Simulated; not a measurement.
# Charge state +1 of Cu_Zn in ZnO (P6_3mc), part 2 of 2

One charge state (+1) of a substitutional impurity in ZnO (P6_3mc), run in a cell of 72 host atoms with 1 Zn taken out and 1 Cu put in.

Plane-wave PAW DFT, r2SCAN; relaxation and single points of a defect supercell at fixed charge in a uniform background.

So far: Starting point; Geometry, r2SCAN.

### Step 3. Single point on the relaxed structure

Level of this step: plane-wave PAW DFT, r2SCAN; single point of a charged defect supercell on the structure relaxed with r2SCAN; PAW set soft_1.

Defect states can disperse in a cell of this size, so the energy is taken again at a 2×2×2 shifted mesh, on the relaxed structure. This run also reports how far each state near the gap is spread, and the spin density at the nuclei.

The sampling is now a 2×2×2 shifted mesh.

Input file qp1_M2.point/input.yaml:

```yaml
crystal:
  checkpoint: "../qp1_M2.relax.run"
  host: checkpoint
total_charge: 1
basis:
  ecutwfc: 500
  xc_grid: 2
hamiltonian:
  xc: r2scan
  pseudopotentials: { kind: paw, paw: { folder: soft_1 } }
kpoints:
  mp_grid: { grid: [2, 2, 2], shift: [0.5, 0.5, 0.5] }
magnetization:
  spin_polarized: true
  initial_magnetization: 2
  spin_locking: { lock_magnetization: hard }
scf:
  occupations: { method: fermi_dirac, width: 0.01 }
  max_iter: 80
output:
  forces: true
  eigenvalues: true
  charged_corrections:
    epsilon: [5.3, 5.3, 5.34]
    static_epsilon: [10.07, 10.07, 10.93]
    defect_position: [0.444444, 0.555556, 0.500209]
  eigenstates: { localisation: true }
  populations: true
  efg: {}
  band_densities: [{ bands: [v1, v1] }, { bands: [c1, c1] }]
  write_density: true
  write_potential: true
  volumetric_format: npy
checkpoint:
  read: "../qp1_M2.relax.run"
  write: "../qp1_M2.point.run"
  compress: false
  write_wavefunctions: false
  write_every: 100000
```

On the command line:

```
$ dft run input.yaml --threads 8 --pin off --max-ram 15073MiB --backend cpu --events-out ev --progress --plain --runs-dir out
```

Numbers of over 12 decimals in the logs are rounded to 6 here.

What it wrote:

```text
[...]
crystal.checkpoint: the structure is that of <dir>, a `relax` run, at its step 6: its result, under r2scan at a charge of 1 e; 72 atoms read, 0 with a starting moment; crystal.structure_sha256 for this input is
[...]
Crystal: 72 atoms, lattice volume = 850.248 Å³
Basis set: ecut = 500 eV, 21561 PW (Γ), exchange–correlation on 144×144×160 points (8 copies of the dense FFT grid, shifted against one another)
Bands: 400, of which v1, the nominal top of the filled ones, is band 327 counted from 1 (326 counted from 0)
Symmetry: 1 space group operations
[...]
k-points: 4 of 8 (time reversal used)
[...]
Stability of the state it starts from, as read at its close in the collinear treatment: not read, because the mixer in use, unlike msr1, does not test its closes by its own steps (another_mixer); its run was given moments
Starting moments: Σ|m| = 2 μB on 72 of 72 sites; this step starts from the density that it was given
[...]
SCF iter  19: F=-143527.697661 eV  HF=-143527.697661 eV  |F-HF|=2.30e-8  |Δ(HF+E_count)|=   5.91e-7  Δρ=2.54e-6 (↑1.04e-6 ↓2.54e-6)  dr2=6.73e-8  dr2_τ=1.81e-10  dr2_m=6.77e-9  M=2.000 μB ∫|m|=2.226 μB  ethr=1.29e-11  ⟨swp⟩=9.5  Hψ=26771  notcnv=0
SCF 1 converged in 19 iterations: F = -143527.697661 eV  dr2 = 6.73e-8
[...]
this state was not tested for a lower state beside it, because the mixer in use, unlike msr1, does not test its closes by its own steps (another_mixer; see scf.mixing.algorithm and scf.lower_state_search)
SCF converged after 19 iterations
Magnetization: 2.0000 μB (328.0000 up, 326.0000 down)
Absolute magnetization: 2.2314 μB (∫|ρ↑−ρ↓|, with the PAW one-centre terms)
[...]
Per-site moments (μB) at R_I (Å): [(0.00137818, 0.810625), (0.00185633, 0.811495), (0.0066948, 0.808375), [... 69 left out ...]
Free energy (F): -143527.697661 eV
[...]
Internal energy: -143527.697547 eV  (E = F + TS)
E sigma→0 (E₀):  -143527.697604 eV
Entropy (-TS):   -0.000114 eV (-0.002 meV/atom)
Fermi energy:    6.989875 (↑ 7.924570, ↓ 6.989833) eV
[...]
--- Forces (eV/Å), atoms counted from 1 ---
  atom   1  Zn    -0.01305600     0.00140090     0.01006147
  atom   2  Zn     0.00672302    -0.00066731     0.00964504
  [... 8 atoms left out ...]
  atom  11  O     -0.04174601     0.00188553    -0.02779710
  [... 1 atom left out ...]
  atom  13  Zn    -0.01195345     0.00297409     0.00029739
  [... 19 atoms left out ...]
  atom  33  Zn    -0.00482245     0.00639467    -0.00005078
  [... 1 atom left out ...]
  atom  35  O      0.00666915     0.04035020     0.00123265
  [... 1 atom left out ...]
  atom  37  Zn    -0.00725840     0.01450526    -0.00092614
  atom  38  Cu     0.00447269    -0.02228905    -0.00367258
  [... 1 atom left out ...]
  atom  40  O      0.02077093     0.01154171     0.01315985
  atom  41  Zn    -0.00389108    -0.00431347     0.00336101
  [... 1 atom left out ...]
  atom  43  O      0.02552889    -0.03703872    -0.00200183
  [... 1 atom left out ...]
  atom  45  Zn    -0.00899062     0.00065983    -0.00129520
  [... 27 atoms left out ...]
  max |Σ_I F_I| component: 1.12e-2 eV/Å
--- PAW observables at the nuclei: V_zz in 10²¹ V/m², potentials from the cell's mean, atoms counted from 1 ---
  [... 20 lines on atoms farther from the defect left out ...]
  atom  11  O  V_zz =    +2.416581   η = 0.8012   by run symmetry: allowed
            electrostatic potential = -623.473284 V   contact ρ = 2155.980654 e/Å³   contact ρ_s (e/Å³): all electrons +0.243356, valence +0.499440
  [... 2 lines on atoms farther from the defect left out ...]
  atom  13  Zn V_zz =    +2.216369   η = 0.6288   by run symmetry: allowed
[...]
atom  33  Zn V_zz =    +3.103760   η = 0.0175   by run symmetry: allowed
[...]
atom  35  O  V_zz =    +5.972759   η = 0.1551   by run symmetry: allowed
[...]
atom  37  Zn V_zz =    +2.334350   η = 0.5548   by run symmetry: allowed
[...]
atom  38  Cu V_zz =    +9.809230   η = 0.3798   by run symmetry: allowed
[...]
atom  40  O  V_zz =    +6.126190   η = 0.2000   by run symmetry: allowed
[...]
atom  41  Zn V_zz =    +2.803742   η = 0.2717   by run symmetry: allowed
[...]
atom  43  O  V_zz =    +3.240252   η = 0.4853   by run symmetry: allowed
[...]
atom  45  Zn V_zz =    +2.162365   η = 0.6353   by run symmetry: allowed
[...]
F Makov-Payne    = n/a  (the rows are of the electrons' constant alone; dft place-levels tells what screens the charge)
[...]
--- Band table (eV; the first three rows and the last of 8) ---
[...]
[... further k-points left out ...]
--- Löwdin populations: 72 sites ---
  site symbol       q [e]    m [muB]
     0     Zn     10.5133     0.0006
     1     Zn     10.5145     0.0008
  [... 8 atoms left out ...]
    10      O      7.2189     0.1633
  [... 1 atom left out ...]
    12     Zn     10.5093     0.0041
  [... 19 atoms left out ...]
    32     Zn     10.5094     0.0045
  [... 1 atom left out ...]
    34      O      7.1627     0.2568
  [... 1 atom left out ...]
    36     Zn     10.5101     0.0035
    37     Cu     17.6323     0.7799
  [... 1 atom left out ...]
    39      O      7.1537     0.2720
    40     Zn     10.5095     0.0046
  [... 1 atom left out ...]
    42      O      7.2032     0.1898
  [... 1 atom left out ...]
    44     Zn     10.5097     0.0037
  [... 27 atoms left out ...]
  spilling = 0.008974 (of n_electrons = 654.000000)
--- Band densities, each state counted as filled ---
  window                                       electrons  max residual (eV)  cut levels
  bands: [v1, v1]                    1.000000 + 1.000000             2.0e-4           0
  bands: [c1, c1]                    1.000000 + 1.000000             2.2e-4           0
```

Elapsed: 5.8 min, on 8 threads of Arm Neoverse V2, shared host; peak memory 10 GiB; 45 min of CPU time.

Reading the cycles: dr2 is the Hartree energy of the density residual (eV), the measure of convergence; HF is the Harris–Foulkes estimate of the energy, which meets the free energy F at convergence.

Under r2SCAN at a 2×2×2 shifted mesh the largest force component on this structure is 0.04 eV/Å.

From eigenstates.tsv, first k-point; energies on the run's zero. The participation number counts the atoms that a state is spread over, of 72; bands count from 0.

```csv
spin,band,energy (eV),occupation,participation,largest share on,share
down,320,6.424,1.00,47.4,O4,0.06
down,321,6.524,1.00,46.3,O63,0.04
down,322,6.540,1.00,50.7,O39,0.05
down,323,6.602,1.00,42.5,Cu38,0.09
down,324,6.677,1.00,52.6,Cu38,0.05
down,325,6.724,1.00,50.4,O71,0.04
down,326,7.117,0.00,4.7,Cu38,0.42
down,327,7.146,0.00,4.2,Cu38,0.45
down,328,9.592,0.00,71.4,O27,0.02
down,329,10.466,0.00,59.7,O27,0.02
down,330,10.485,0.00,59.5,Zn34,0.03
up,322,6.474,1.00,56.2,O4,0.04
up,323,6.505,1.00,45.1,O63,0.04
up,324,6.527,1.00,55.4,O39,0.04
up,325,6.534,1.00,57.8,O31,0.04
up,326,6.667,1.00,57.1,O55,0.03
up,327,6.741,1.00,55.8,O55,0.03
up,328,9.571,0.00,71.4,O36,0.02
up,329,10.440,0.00,59.7,O27,0.02
up,330,10.455,0.00,59.7,O36,0.02
up,331,10.731,0.00,70.6,O36,0.02
up,332,11.362,0.00,57.0,O44,0.03
```

Under r2SCAN at the first k-point of a 2×2×2 shifted mesh, the highest filled state is spin up, spread over 56 of 72 atoms, and the lowest empty one, 0.38 eV above it, is spin down, spread over 5 of 72 atoms.

Löwdin populations of the atoms near the centre, and their excess over far atoms of the same element, which can also hold differences between inequivalent host sites (the log counts sites from 0):

```csv
atom,distance from the centre (Å),electrons,excess
Cu38,0.07,17.632,-
O40,1.88,7.154,-0.153
O35,1.88,7.163,-0.144
O43,1.95,7.203,-0.103
O11,1.96,7.219,-0.088
Zn37,3.20,10.510,-0.004
Zn33,3.21,10.509,-0.005
Zn13,3.21,10.509,-0.005
```

The largest moments in the atoms' spheres: Cu38 0.86, O40 0.21, O35 0.20, O43 0.15, O11 0.13, O27 0.03 μB.

Contact couplings A = (2/3) μ0 ge μB gN μN ρs / (2S h), for each element's most abundant magnetic isotope:

```csv
atom,isotope,distance from the centre (Å),contact spin density (e/Å³),A (MHz)
Cu38,63Cu,0.07,-1.77,-155.5
O40,17O,1.88,0.532,-23.9
O35,17O,1.88,0.487,-21.9
O43,17O,1.95,0.306,-13.7
O11,17O,1.96,0.243,-10.9
Zn33,67Zn,3.21,-0.228,-4.7
Zn30,67Zn,3.23,-0.219,-4.5
Zn37,67Zn,3.20,-0.218,-4.5
Zn13,67Zn,3.21,-0.213,-4.4
Zn62,67Zn,3.23,-0.209,-4.3
```

Spin density in the ac plane at fractional y = 0.556, through the centre, with atoms of Zn and O and Cu within 0.45 Å of it.

Ten even steps from '_' (0.0 e/Å³) to '@' (2.1 e/Å³), each cell a mean:
```
______________________________________________________
______________________________________________________
______________________________________________________
______________________________________________________
______________________________________________________
______________________________________________________
______________________....____________________________
______________________....____________________________
________________________..____________________________
______________________________________________________
______________________....____________________________
______________________%%@@..__________________________
______________________++##..__________________________
______________________....____________________________
______________________________________________________
______________________________________________________
______________________________________________________
______________________________________________________
______________________________________________________
______________________________________________________
______________________________________________________
______________________________________________________
______________________________________________________
______________________________________________________
```
Columns run along a (9.7 Å), rows up along c (10.4 Å). Atoms in or near the plane, at fractional coordinates: Zn at (0.11, 0.00), O at (0.11, 0.19), Zn at (0.11, 0.50), O at (0.11, 0.69), Zn at (0.44, 0.00), O at (0.44, 0.19), Cu at (0.44, 0.50), O at (0.44, 0.68), Zn at (0.78, 0.00), O at (0.78, 0.19), Zn at (0.78, 0.50), O at (0.78, 0.69).

Valence density in the ac plane at fractional y = 0.556, through the centre, with atoms of Zn and O and Cu within 0.45 Å of it. It is the smooth field of the valence electrons, not physical close to the nuclei.

Ten steps, logarithmic in the rise over the least value, from '0' (0 e/Å³) to '9' (39 e/Å³), each cell a mean:
```
136751111126751111136741111
012211111012211111012211111
000000000000000000000000000
000000000000000000000000000
000000000000000000000000000
012221010011210011012221011
135542100124531111135542110
135642000135642000135642000
023431000024431000023431000
011210000012210000011210000
024531000025531000024531000
148961000159962000138962000
137751111148962111136751111
012210011113321111012211111
000000000000000000000000000
000000000000000000000000000
000000000000000000000000000
012221011012221011012221011
135542100135542111135542110
135642000135642000135642000
023431000023431000023421000
011210000011210000011210000
024531000014531000024531000
138962000138962000148962000
```
Columns run along a (9.7 Å), rows up along c (10.4 Å). Atoms in or near the plane, at fractional coordinates: Zn at (0.11, 0.00), O at (0.11, 0.19), Zn at (0.11, 0.50), O at (0.11, 0.69), Zn at (0.44, 0.00), O at (0.44, 0.19), Cu at (0.44, 0.50), O at (0.44, 0.68), Zn at (0.78, 0.00), O at (0.78, 0.19), Zn at (0.78, 0.50), O at (0.78, 0.69).

Electrostatic potential energy in the ac plane at fractional y = 0.556, through the centre, with atoms of Zn and O and Cu within 0.45 Å of it. With pseudopotentials it is smooth inside the atoms' cores, unlike the true potential.

Ten even steps from '0' (-52 eV) to '9' (11 eV), each cell a mean:
```
841027999841027999841027999
986569999986579999986579999
999999999999999999999999999
999999999999999999999999999
999999999999999999999999999
998899988999999888998899888
974359988984469988974359988
973249999962248999973248999
996579999985469999996579999
998889999998899999998889999
963248999963258999963248999
830016999820016999830016999
841027999830027999841027999
986579999975469999986579999
999999999999999999999999999
999999999999999999999999999
999999999999999999999999999
998899988998899888998899988
974359988974359988974359988
973248999973248999973248999
996579999996689999996589999
998889999998889999998889999
963248999963248999963248999
830016999830016999830016999
```
Columns run along a (9.7 Å; values clipped at the 3rd and 97th percentile), rows up along c (10.4 Å). Atoms in or near the plane, at fractional coordinates: Zn at (0.11, 0.00), O at (0.11, 0.19), Zn at (0.11, 0.50), O at (0.11, 0.69), Zn at (0.44, 0.00), O at (0.44, 0.19), Cu at (0.44, 0.50), O at (0.44, 0.68), Zn at (0.78, 0.00), O at (0.78, 0.19), Zn at (0.78, 0.50), O at (0.78, 0.69).

From the caveats of place-levels on the r2SCAN run of this state at a 2×2×2 shifted mesh, each cut to its opening words:

- charge +1 (2 μB): flagged: stability check not made

### Step 4. Summary of results

```
charge                                                                 : +1
total moment                                                           : 2.00 μB, locked in the input
energy gained in the first finished relaxation of this state as set up : 1.21 eV, from the randomly displaced start
largest displacement from the ideal sites                              : 0.10 Å
neighbours of Cu38                                                     : O 1.92, O 1.92, O 1.92, O 1.93, Zn 3.17, Zn 3.17, O 3.19, Zn 3.20, Zn 3.20, Zn 3.21, Zn 3.22, Zn 3.22 Å
move of Cu38 off its site                                              : 0.07 Å
highest filled state at the first k-point                              : spin up, spread over 56 of 72 atoms
lowest empty state at the first k-point                                : 0.38 eV above it, spin down, spread over 5 of 72 atoms
largest moment in an atom's sphere                                     : 0.86 μB on Cu38
```

At charge +1 the cell relaxes by 1.21 eV from its start (a figure that depends in part on that start) in its first finished relaxation; after the last one (r2SCAN) atoms stand up to 0.10 Å from the ideal sites; at the first k-point the highest filled state is spread over 56 of 72 atoms and the lowest empty one lies 0.38 eV above it. place-levels (r2SCAN) holds charge +1 at 2 μB (lowest) and 0 μB (0.37 eV over the lowest), and puts (+1/0) at 0.03 eV above the valence top, with a gap of 1.23 eV. The energy fell by 1.210 eV from the randomly displaced start; against the sites as typed, O40 ends farthest off, by 0.10 Å, once the mean shift is taken out. Against a neutral run at the same places, place-levels reads the difference in charge as narrow (1.24 Å where it is widest against the cell, wide from 1.46 Å); the carrier so read can be that of either run. What this leaves open: r2SCAN makes the gap too small and tends to spread out bound carriers.

[Logs are printed without paths, hosts, clocks, repeated set-up lines and the standing remarks that a program may print on its own settings, such as how far it seeks lower states.]

[Hosts, paths, dates, database ids (printed as entryN), source tags and the programs' standing remarks are cut or masked in the printed files.]

[A defect's name tells the site on which it was built; relaxed atoms can leave that site.]

[For some hosts the program warned that the k-mesh of the response run may be too coarse for force constants and the static dielectric constant; such warnings are not shown here.]
